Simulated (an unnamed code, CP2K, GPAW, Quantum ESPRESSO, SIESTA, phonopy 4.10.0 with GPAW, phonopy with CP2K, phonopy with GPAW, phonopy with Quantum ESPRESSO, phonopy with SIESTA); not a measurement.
# CO2 (P4_2/mnm): modes at Γ in several programs, part 3 of 4

Aim: the zone-centre modes of CO2 (P4_2/mnm) from the forces on displaced atoms, in more than one program.

Quantum ESPRESSO 7.5; DFT LDA, scalar-relativistic, plane waves, JTH PAW pseudopotentials (first level; the others are named where they enter).

So far, highest optical zone-centre mode (no LO-TO term) (cm⁻¹): step 5 (from forces to phonons, Quantum ESPRESSO LDA (own cell)) 2419; step 8 (from forces to phonons, SIESTA LDA TZP (own cell)) 2402.

### Step 11. Forces on displaced atoms, GPAW LDA dzp

Level of this step: DFT LDA, scalar-relativistic, numerical atomic orbitals (dzp), GPAW PAW setups (GPAW).

The input, forces.py:

```python
import os
import numpy as np
from ase.io import read, write
from gpaw import GPAW, FermiDirac
from glob import glob
from ase.parallel import parprint, world

def calculator(label):
    return GPAW(mode='lcao', basis='dzp', h=0.14, xc='LDA', kpts={'size': (6, 6, 6), 'gamma': True},
                occupations=FermiDirac(0.01), convergence={'density': 1e-7}, maxiter=200, txt=label + '.txt')

forces = []
for name in sorted(glob('POSCAR-*')):
    atoms = read(name, format='vasp')
    atoms.calc = calculator(name.replace('POSCAR', 'disp'))
    forces.append(atoms.get_forces())
    parprint(name, 'energy', round(atoms.get_potential_energy(), 6), 'eV  largest force', round(float(abs(forces[-1]).max()), 5), 'eV/A', flush=True)
if world.rank == 0:
    np.save('forces.npy', np.array(forces))
```

The input, POSCAR:

```
C  O 
 1.0000000000000000
     4.0991708999999990    0.0000000000000000    0.0000000000000000
     0.0000000000000000    4.0991708999999990    0.0000000000000000
     0.0000000000000000    0.0000000000000000    4.3220020999999997
 C   O  
   2   4
Direct
  0.5000000000000000  0.5000000000000000  0.5000000000000000
  0.0000000000000000  0.0000000000000000  0.0000000000000000
  0.2963306000000000  0.7036694000000000  0.5000000000000000
  0.7036694000000000  0.2963306000000000  0.5000000000000000
  0.2036694000000000  0.2036694000000000  0.0000000000000000
  0.7963305999999999  0.7963305999999999  0.0000000000000000
```

The input, displace.py:

```python
import phonopy
from phonopy.interface.calculator import read_crystal_structure, write_supercells_with_displacements

cell, info = read_crystal_structure('POSCAR', interface_mode='vasp')
ph = phonopy.Phonopy(cell, supercell_matrix=[1, 1, 1], primitive_matrix='P')
ph.generate_displacements(distance=0.03)
write_supercells_with_displacements('vasp', ph.supercell, ph.supercells_with_displacements)
ph.save('phonopy_disp.yaml')
print(len(ph.supercells_with_displacements), 'displaced supercells of', len(ph.supercell), 'atoms')
```

On the command line:

```
$ python displace.py
$ mpirun -n 4 gpaw python forces.py
```

Log:

```text
POSCAR-001 energy -47.82807 eV  largest force 1.97253 eV/A
POSCAR-002 energy -47.840184 eV  largest force 1.01797 eV/A
POSCAR-003 energy -47.839297 eV  largest force 1.01656 eV/A
```

Worked out from the results:

| Property | Result |
| --- | --- |
| net force left over, by displaced cell | 0.01263, 0.02749, 0.02296 eV/Å |

The largest force components lie between 1.0 and 2.0 eV/Å.

### Step 12. Force constants by phonopy, GPAW LDA dzp

The input, phonons.py:

```python
import numpy as np
import phonopy

ph = phonopy.load('phonopy_disp.yaml', produce_fc=False, is_nac=False)
f = np.load('forces.npy')
ph.forces = f - f.mean(axis=1, keepdims=True)
ph.produce_force_constants()
ph.symmetrize_force_constants()
ph.run_qpoints([[0, 0, 0]])
print('THz', np.round(ph.qpoints.frequencies[0], 3))
ph.set_irreps([0, 0, 0], degeneracy_tolerance=0.05)
ph.show_irreps()
```

On the command line:

```
$ python phonons.py
```

Log:

```text
THz [-0.     0.     0.     2.629  3.534  3.534  3.692  3.692  4.611  5.1
 17.455 17.732 17.732 17.906 39.484 39.628 70.627 70.627]

-------------------------------
  Irreducible representations
-------------------------------
q-point: [0. 0. 0.]
Point group: 4/mmm
Point group at q-point: 4/mmm

Original rotation matrices:

     1         2         3         4         5         6
 --------  --------  --------  --------  --------  --------
  1  0  0  -1  0  0   0 -1  0   0  1  0  -1  0  0   1  0  0
  0  1  0   0 -1  0   1  0  0  -1  0  0   0 -1  0   0  1  0
  0  0  1   0  0 -1   0  0  1   0  0 -1   0  0  1   0  0 -1

     7         8         9        10        11        12
 --------  --------  --------  --------  --------  --------
[...]
13        14        15        16
 --------  --------  --------  --------
 -1  0  0   1  0  0   0  1  0   0 -1  0
  0  1  0   0 -1  0   1  0  0  -1  0  0
  0  0 -1   0  0  1   0  0 -1   0  0  1

Transformation matrix:

 1.000  0.000  0.000
 0.000  1.000  0.000
 0.000  0.000  1.000

Rotation matrices after transformation matrix:

[...]
-1  0  0   1  0  0   0  1  0   0 -1  0
  0  1  0   0 -1  0   1  0  0  -1  0  0
  0  0 -1   0  0  1   0  0 -1   0  0  1

Character table:

  1 (  -0.000): Not found. Try adjusting tolerance value in IRREPS.
    ( 3,   0.0) ( 3, 180.0) ( 1,   0.0) ( 1, 180.0) ( 1, 180.0) ( 1,   0.0)
    ( 1,   0.0) ( 1, 180.0) ( 1, 180.0) ( 1,   0.0) ( 1, 180.0) ( 1,   0.0)
    ( 1, 180.0) ( 1,   0.0) ( 1, 180.0) ( 1,   0.0)

  4 (   2.629): B1g
    ( 1,   0.0) ( 1,   0.0) ( 1, 180.0) ( 1, 180.0) ( 1,   0.0) ( 1,   0.0)
[...]
( 1,   0.0) ( 1,   0.0) ( 1, 180.0) ( 1, 180.0)

  5 (   3.534): Eg
[...]
( 0,   0.0) ( 0,   0.0) ( 0,   0.0) ( 0,   0.0)

  7 (   3.692): Eu
[...]
9 (   4.611): B1u
[...]
10 (   5.100): A2g
[...]
11 (  17.455): B1u
[...]
12 (  17.732): Eu
[...]
14 (  17.906): A2u
[...]
15 (  39.484): A1g
[...]
16 (  39.628): B2g
[...]
( 1, 180.0) ( 1, 180.0) ( 1,   0.0) ( 1,   0.0)

 17 (  70.627): Eu
    ( 2,   0.0) ( 2, 180.0) ( 0,   0.0) ( 0,   0.0) ( 2, 180.0) ( 2,   0.0)
    ( 0,   0.0) ( 0,   0.0) ( 0,   0.0) ( 0,   0.0) ( 0,   0.0) ( 0,   0.0)
    ( 0,   0.0) ( 0,   0.0) ( 0,   0.0) ( 0,   0.0)
```

Worked out from the results:

```yaml
highest_optical_zone_centre_mode_no_lo_to_term: 2356 cm⁻¹
lowest_optical_zone_centre_mode: 87.71 cm⁻¹
```

No LO-TO term; unit eigenvectors of the mass-weighted matrix. The modes at Γ (shares of kinetic energy by element, %):

```
mode  frequency (cm⁻¹)  C %  O %
   1               0.0   27   73
   2               0.0   27   73
   3               0.0   27   73
   4              87.7    0  100
   5             117.9    0  100
   6             117.9    0  100
   7             123.1   26   74
   8             123.1   26   74
   9             153.8   31   69
  10             170.1    0  100
  11             582.2   69   31
  12             591.5   73   27
  13             591.5   73   27
  14             597.3   73   27
  15            1317.0    0  100
  16            1321.9    0  100
  17            2355.9   73   27
  18            2355.9   73   27
```

Displacements in mode 4 (87.7 cm⁻¹), the largest set to 1:
```
C1   0.00  0.00  0.00
C2   0.00  0.00  0.00
O3   1.00  1.00  0.00
O4  -1.00 -1.00  0.00
O5  -1.00  1.00  0.00
O6   1.00 -1.00  0.00
```

Displacements in mode 10 (170.1 cm⁻¹), the largest set to 1:
```
C1   0.00  0.00  0.00
C2   0.00  0.00  0.00
O3  -1.00 -1.00  0.00
O4   1.00  1.00  0.00
O5  -1.00  1.00  0.00
O6   1.00 -1.00  0.00
```

The highest optical mode goes from 2419 cm⁻¹ in the first level to 2356 cm⁻¹ in the same cell.

### Step 13. Side by side: Quantum ESPRESSO LDA JTH PAW 50 (own cell) and GPAW LDA dzp

Modes are paired by rank here, not by symmetry.

Numbers from this step:

| Property | Result |
| --- | --- |
| root-mean-square difference | 34.31 cm⁻¹ |
| largest difference | 63.4 cm⁻¹ |

The 12 of 15 modes that differ most. Frequencies side by side:

```
q (reciprocal lattice)  mode  Quantum ESPRESSO LDA JTH PAW 50 (own cell) (cm⁻¹)  GPAW LDA dzp (cm⁻¹)
                 0 0 0     4                                              127.7                87.71
                 0 0 0     7                                              138.5                123.1
                 0 0 0     8                                              138.5                123.1
                 0 0 0    10                                              193.5                170.1
                 0 0 0    11                                              613.5                582.2
                 0 0 0    12                                              615.5                591.5
                 0 0 0    13                                              615.5                591.5
                 0 0 0    14                                              626.9                597.3
                 0 0 0    15                                               1361                 1317
                 0 0 0    16                                               1364                 1322
                 0 0 0    17                                               2419                 2356
                 0 0 0    18                                               2419                 2356
```

The largest difference on the solved modes is 63.4 cm⁻¹, 2.6 % of the first level's highest frequency, between 2419 and 2356 cm⁻¹ as paired by rank.

### Step 14. Relaxing the atoms, CP2K GFN1-xTB

The cell is kept, and the atoms are brought to rest at this level, so that the force constants belong to its own geometry. Extended tight binding keeps a minimal basis and fitted matrix elements, to save cost against DFT; its parameters were fitted to molecules.

This step: GFN1-xTB tight binding, periodic (CP2K 2026.2).

The input, relax.py:

```python
import os
import numpy as np
from ase.io import read, write
from ase.calculators.cp2k import CP2K
from ase.constraints import FixSymmetry
from ase.optimize import BFGS

INP = '''&FORCE_EVAL
 &DFT
  &QS
   METHOD xTB
   EPS_DEFAULT 1E-12
   &XTB
    GFN_TYPE 1
    DO_EWALD T
    CHECK_ATOMIC_CHARGES F
   &END
  &END
  &POISSON
   &EWALD
    EWALD_TYPE SPME
    ALPHA 1.0
    GMAX 75
   &END
  &END
  &KPOINTS
   SCHEME MONKHORST-PACK 6 6 6
   GAMMA_CENTERED T
  &END
  &SCF
   EPS_SCF 1E-6
   SCF_GUESS ATOMIC
   ADDED_MOS 12
   &DIAGONALIZATION
   &END
   &MIXING
    METHOD BROYDEN_MIXING
    ALPHA 0.2
    NBUFFER 10
   &END
   &SMEAR
    METHOD FERMI_DIRAC
    ELECTRONIC_TEMPERATURE 300
   &END
  &END
 &END
&END'''

def calculator(label):
    return CP2K(command='mpirun -n 4 cp2k.psmp -s', label=label, xc=None, basis_set=None, basis_set_file=None, potential_file=None,
                pseudo_potential=None, cutoff=None, max_scf=200, poisson_solver=None, stress_tensor=False, print_level='MEDIUM', inp=INP)

atoms = read('POSCAR')
atoms.set_constraint(FixSymmetry(atoms, symprec=1e-3))
atoms.calc = calculator('relax')
opt = BFGS(atoms, trajectory='relax.traj')
if not opt.run(fmax=0.002, steps=80):
    raise RuntimeError('relaxation not converged')
print('cell', atoms.cell.cellpar().round(4), 'volume per atom', round(atoms.get_volume() / len(atoms), 4))
```

The input, POSCAR:

```
C  O 
 1.0000000000000000
     4.0991708999999990    0.0000000000000000    0.0000000000000000
     0.0000000000000000    4.0991708999999990    0.0000000000000000
     0.0000000000000000    0.0000000000000000    4.3220020999999997
 C   O  
   2   4
Direct
  0.5000000000000000  0.5000000000000000  0.5000000000000000
  0.0000000000000000  0.0000000000000000  0.0000000000000000
  0.2997052000000000  0.7002948000000000  0.5000000000000000
  0.7002948000000000  0.2997052000000000  0.5000000000000000
  0.2002948000000000  0.2002948000000000  0.0000000000000000
  0.7997051999999999  0.7997051999999999  0.0000000000000000
```

On the command line:

```
$ python relax.py
```

Log:

```text
[clock times left out]
Step          Energy          fmax
BFGS:    0     -628.709767        2.244923
BFGS:    1     -628.762616        1.566400
BFGS:    2     -628.800411        0.106588
BFGS:    3     -628.800598        0.004612
BFGS:    4     -628.800563        0.000012
cell [ 4.0992  4.0992  4.322  90.     90.     90.    ] volume per atom 12.1039
```

Step by step:

```
step  energy less that of the first step (eV)  largest force (eV/Å)
   1                                   0.0000                2.2449
   2                                  -0.0528                1.5664
   3                                  -0.0906                0.1066
   4                                  -0.0908                0.0046
   5                                  -0.0908                0.0000
```

The atoms that moved most (Å):

```
atom      dx      dy     dz  length
  O4  -0.014   0.014  0.000   0.020
  O3   0.014  -0.014  0.000   0.020
  O5  -0.014  -0.014  0.000   0.020
  O6   0.014   0.014  0.000   0.020
```

Final coordinates:

```xyz
6
Lattice="4.0992 0.0000 0.0000 0.0000 4.0992 0.0000 0.0000 0.0000 4.3220" Properties=species:S:1:pos:R:3 pbc="T T T"
C     2.0496    2.0496    2.1610
C     0.0000    0.0000    0.0000
O     1.2425    2.8567    2.1610
O     2.8567    1.2425    2.1610
O     0.8071    0.8071    0.0000
O     3.2921    3.2921    0.0000
```

The free energy falls by 15.1 meV an atom, and the optimiser's largest gradient ends at 1.2e-5 eV/Å.

### Step 15. Forces on displaced atoms, CP2K GFN1-xTB

The input, forces.py:

```python
import os
import numpy as np
from ase.io import read, write
from ase.calculators.cp2k import CP2K
from glob import glob

INP = '''&FORCE_EVAL
 &DFT
  &QS
   METHOD xTB
   EPS_DEFAULT 1E-12
   &XTB
    GFN_TYPE 1
    DO_EWALD T
    CHECK_ATOMIC_CHARGES F
   &END
  &END
  &POISSON
   &EWALD
    EWALD_TYPE SPME
    ALPHA 1.0
    GMAX 75
   &END
  &END
  &KPOINTS
   SCHEME MONKHORST-PACK 6 6 6
   GAMMA_CENTERED T
  &END
  &SCF
   EPS_SCF 1E-6
   SCF_GUESS ATOMIC
   ADDED_MOS 12
   &DIAGONALIZATION
   &END
   &MIXING
    METHOD BROYDEN_MIXING
    ALPHA 0.2
    NBUFFER 10
   &END
   &SMEAR
    METHOD FERMI_DIRAC
    ELECTRONIC_TEMPERATURE 300
   &END
  &END
 &END
&END'''

def calculator(label):
    return CP2K(command='mpirun -n 4 cp2k.psmp -s', label=label, xc=None, basis_set=None, basis_set_file=None, potential_file=None,
                pseudo_potential=None, cutoff=None, max_scf=200, poisson_solver=None, stress_tensor=False, print_level='MEDIUM', inp=INP)

forces = []
for name in sorted(glob('POSCAR-*')):
    atoms = read(name, format='vasp')
    atoms.calc = calculator(name.replace('POSCAR', 'disp'))
    forces.append(atoms.get_forces())
    print(name, 'energy', round(atoms.get_potential_energy(), 6), 'eV  largest force', round(float(abs(forces[-1]).max()), 5), 'eV/A', flush=True)
    atoms.calc.close()
np.save('forces.npy', np.array(forces))
```

The input, POSCAR:

```
C  O 
 1.0000000000000000
     4.0991708999999990    0.0000000000000000    0.0000000000000000
     0.0000000000000000    4.0991708999999990    0.0000000000000000
     0.0000000000000000    0.0000000000000000    4.3220020999999997
 C   O  
   2   4
Direct
  0.5000000000000000  0.5000000000000000  0.5000000000000000
  0.0000000000000000  0.0000000000000000  0.0000000000000000
  0.3031150999999999  0.6968848999999999  0.5000000000000000
  0.6968848999999999  0.3031150999999999  0.5000000000000000
  0.1968849000000000  0.1968849000000000  0.0000000000000000
  0.8031151000000000  0.8031151000000000  0.0000000000000000
```

displace.py is that of step 11.

On the command line:

```
$ python displace.py
$ python forces.py
```

Log:

```text
POSCAR-001 energy -628.77416 eV  largest force 2.30023 eV/A
POSCAR-002 energy -628.787215 eV  largest force 1.23637 eV/A
POSCAR-003 energy -628.787141 eV  largest force 1.18767 eV/A
```

Numbers from this step:

```
net force left over, by displaced cell : 0, 0, 0 eV/Å
```

The largest force components lie between 1.2 and 2.3 eV/Å.

[end of part 3 of 4]

[Host names and launcher messages were left out of these logs when they were recorded.]

[Logs are printed without paths, hosts, clocks, repeated set-up lines and the standing remarks that a program may print on its own settings, such as how far it seeks lower states.]

[Hosts, paths, dates, database ids (printed as entryN), source tags and the programs' standing remarks are cut or masked in the printed files.]
